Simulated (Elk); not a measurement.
# Dielectric function and optical constants of TePb, part 2 of 2

Wanted: where TePb starts to absorb, how strongly, and its refractive index.

Elk 11.2.3 (patched build); DFT, PBE, all-electron APW+lo, Dirac cores, scalar-relativistic bands, independent-particle optical response without local fields.

So far. Step 2 (Ground state): There is a gap, 0.72 eV on this mesh (points off the mesh can give less), so no carriers' term is needed.

### 3. Independent particles (continued)

The reflectivity at normal incidence, E ∥ x has structure finer than the step of the table below, so its rows give means over 0.5 eV, whole bins alone (the curve runs from 0 to 14.0 eV). Peaks (eV: height): 2.59: 76.1, 7.87: 51.6, 9.90: 46.0, 10.54: 47.5, 11.87: 45.0, 12.67: 40.9.

Sum at mesh points, not converged in k. Table of reflectivity at normal incidence, E ∥ x by photon energy; means over each step:

```
photon energy (eV)  reflectivity at normal incidence, E ∥ x (%)
               0.5                                         49.2
               1.0                                         53.4
               1.5                                         60.2
               2.0                                         70.8
               2.5                                         74.2
               3.0                                         71.4
               3.5                                         71.1
               4.0                                         71.5
               4.5                                         66.6
               5.0                                         43.6
               5.5                                         30.1
               6.0                                         27.6
               6.5                                         35.4
               7.0                                         39.4
               7.5                                         47.3
               8.0                                         49.6
               8.5                                         46.2
               9.0                                         36.0
               9.5                                         37.6
              10.0                                         43.5
              10.5                                         43.9
              11.0                                         42.5
              11.5                                         39.7
              12.0                                         41.6
              12.5                                         35.9
              13.0                                         35.5
              13.5                                         32.5
```

Sum at mesh points, not converged in k; values under the direct gap are tails of Lorentzian lines. Table of loss function −Im 1/ε at q → 0, E ∥ x by energy loss; read off at these points:

```
energy loss (eV)  loss function −Im 1/ε at q → 0, E ∥ x
           0.000                                      0
           0.250                                 7.3e-4
           0.500                                0.00165
           0.750                                0.00314
           1.000                                0.00383
           1.250                                0.00746
           1.500                                0.00910
           1.750                                 0.0107
           2.000                                 0.0135
           2.250                                 0.0202
           2.500                                 0.0210
           2.750                                 0.0285
           3.000                                 0.0380
           3.250                                 0.0469
           3.500                                 0.0451
           3.750                                 0.0531
           4.000                                 0.0592
           4.250                                 0.0763
           4.500                                  0.101
           4.750                                  0.144
           5.000                                  0.292
           5.145                                  0.368
           5.250                                  0.312
           5.500                                  0.290
           5.750                                  0.279
           6.000                                  0.271
           6.250                                  0.184
           6.500                                  0.225
           6.750                                  0.180
           7.000                                  0.228
           7.250                                  0.183
           7.500                                  0.184
           7.750                                  0.195
           8.000                                  0.237
           8.250                                  0.263
           8.500                                  0.295
           8.750                                  0.406
           9.000                                  0.405
           9.250                                  0.403
           9.500                                  0.387
           9.750                                  0.336
          10.000                                  0.397
          10.250                                  0.461
          10.500                                  0.406
          10.750                                  0.515
          11.000                                  0.565
          11.250                                  0.654
          11.500                                  0.677
          11.750                                  0.648
          12.000                                  0.830
          12.215                                   1.09
          12.250                                   1.08
          12.500                                  0.927
          12.750                                   1.06
          13.000                                   1.36
          13.250                                   1.43
          13.500                                   1.50
          13.750                                   1.77
```

At chosen wavelengths:

```
wavelength (nm)     n      k  R (%)     1/α
           1550  5.95  0.340   50.8  363 nm
            532  3.54  5.427   71.7  7.8 nm
            450  1.86  4.573   74.4  7.8 nm
            405  1.52  3.763   70.4  8.6 nm
            365  1.30  3.647   72.0  8.0 nm
            308  0.74  2.774   72.3  8.8 nm
            193  1.30  1.607   33.9  9.6 nm
```

Below the direct gap, k and the depth come from the tails of the Lorentzian lines, not from transitions.

### 4. Results

```json
{
 "electronic dielectric constant ε∞, mean over x, y and z (by symmetry where fewer were run) (independent particles)": "30.1"
}
```

In words: At this level (PBE, independent particles) TePb has ε∞ = 30.1 and n = 5.95 at 1550 nm. On the mesh the gap is 0.72 eV and the least direct gap 0.72 eV. Excitons and phonon-assisted transitions are missing, and so are local fields; PBE gaps are as a rule too small, which pulls the onset down and ε∞ up, while the missing spin-orbit coupling works the other way with such heavy atoms. Spin-orbit coupling is left out although heavy atoms are present. The sum runs over mesh points 0.21 Å⁻¹ apart with no interpolation, so peaks are partly noise of the mesh; over so small a direct gap single mesh points weigh heavily, so ε∞, n and their changes from run to run can be far off.

Wall times of the underlying runs (Elk, PBE, LAPW, TePb, 2 atoms, k-mesh 8×8×8), all on 4 threads of Intel Xeon Platinum 8375C at 2.90GHz (Ice Lake), shared host:

| run | wall time |
| --- | --- |
| SCF | 9.8 s |
| independent-particle spectrum | 0.98 s |

Each time is that of one step. Some steps read the files of earlier runs, which need not all be listed here.

[Machine, clock and banner lines and Python warnings are left out of the logs.]

[Logs are printed without paths, hosts, clocks, repeated set-up lines and the standing remarks that a program may print on its own settings, such as how far it seeks lower states.]

[Hosts, paths, dates, database ids (printed as entryN), source tags and the programs' standing remarks are cut or masked in the printed files.]
